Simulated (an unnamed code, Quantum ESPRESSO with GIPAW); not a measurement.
# 39K assignment in K3YF6

The values are calculated: DFT, PBEsol, plane-wave PAW (pslibrary 1.0.0 recipes), scalar-relativistic, GIPAW shieldings (Quantum ESPRESSO with GIPAW, a patched development version); field gradients by the unnamed code. Shieldings are without the macroscopic shape term, which is common to all sites.

```
Y K F
1.0
     6.28234    0.00000    0.00000
     0.00000    6.56705    0.00000
    -6.05449    0.00000    8.91852
Y K F
2 6 12
Direct
  0.00000 0.00000 0.00000
  0.00000 0.50000 0.50000
  0.50000 0.50000 0.00000
  0.50000 0.00000 0.50000
  0.27674 0.44632 0.25781
  0.72326 0.94632 0.24219
  0.72326 0.55368 0.74219
  0.27674 0.05368 0.75781
  0.67137 0.82244 0.95041
  0.32863 0.32244 0.54959
  0.32863 0.17756 0.04959
  0.67137 0.67756 0.45041
  0.75190 0.23344 0.42293
  0.24810 0.73344 0.07707
  0.24810 0.76656 0.57707
  0.75190 0.26656 0.92293
  0.10437 0.43532 0.72467
  0.89563 0.93532 0.77533
  0.89563 0.56468 0.27533
  0.10437 0.06468 0.22467
```

The cell is a computed entry of the Materials Project. The coordinates shown are those after relaxation (atoms relaxed).

The K sites:

```tsv
site	atom no.	atoms in cell	site symmetry	surroundings	bonds (Å)
K(1)	3	2	-1	KF6	2.56 to 2.65
K(2)	5	4	1	KF7	2.62 to 3.08
```

The lines, in order of position:

```tsv
line	σ_iso (ppm)	relative area	span (ppm)	skew	|C_Q| (MHz)	η_Q
A	1201.2	2	26.0	0.41	2.03	0.96
B	1184.0	1	26.4	0.11	1.79	0.14
```

Simulated spectrum: 39K fast MAS, 11.7 T (23.3 MHz), central transition to second order, lines broadened by 7.8 ppm; the axis counts ppm from the isotropic position of the most shielded site, as −Δσ; rigid lattice, with dipolar and J couplings and satellite transitions left out.

offset (ppm), intensity and a bar:
```
       53       0.00 
       33       0.00 
       12       0.01 
       -8       0.20 ######
      -27       0.57 #################
      -47       0.82 ########################
      -52       0.89 ###########################
      -67       0.66 ####################
      -86       0.59 ##################
     -106       0.57 #################
     -126       0.57 #################
     -145       0.59 ##################
     -166       0.64 ###################
     -186       0.74 ######################
     -201       0.97 #############################
     -206       0.91 ###########################
     -225       0.75 ######################
     -245       0.69 #####################
     -265       0.97 #############################
     -270       1.00 ##############################
     -284       0.75 #######################
     -304       0.59 ##################
     -325       0.29 #########
     -343       0.26 ########
     -364       0.20 ######
     -384       0.19 ######
     -404       0.18 #####
     -423       0.17 #####
     -443       0.15 #####
     -464       0.15 #####
     -482       0.14 ####
     -503       0.14 ####
     -523       0.13 ####
     -542       0.07 ##
     -562       0.00 
     -582       0.00 
     -601       0.00
```

Most prominent maxima (ppm: height): -52: 0.89, -201: 0.97, -270: 1.00.

Assign each line to a crystallographic site.

The calculated assignment is A is K(2) (KF7); B is K(1) (KF6). The areas settle A and B, whose multiplicities are unique. The largest C_Q goes with K(2), whose bond lengths spread most.

Measured cost of this study's runs, whether or not they are used above (PBEsol, K3YF6, 20 atoms), on shared hosts:

| program | run | k-mesh | cutoff | hardware | wall time |
| --- | --- | --- | --- | --- | --- |
| unnamed code | SCF and fields at the nuclei | 4×3×2 | 420 eV | 8 threads of Arm Neoverse V2 | 2.7 s |

Each time is that of one step. Some steps read the files of earlier runs, which need not all be listed here.

[Banner, clock, file and message-heading lines were taken out of the pw.x and gipaw.x logs.]

[Logs are printed without paths, hosts, clocks, repeated set-up lines and the standing remarks that a program may print on its own settings, such as how far it seeks lower states.]

[Hosts, paths, dates, database ids (printed as entryN), source tags and the programs' standing remarks are cut or masked in the printed files.]

[This study's Quantum ESPRESSO runs used a patched development version (8.0dev).]
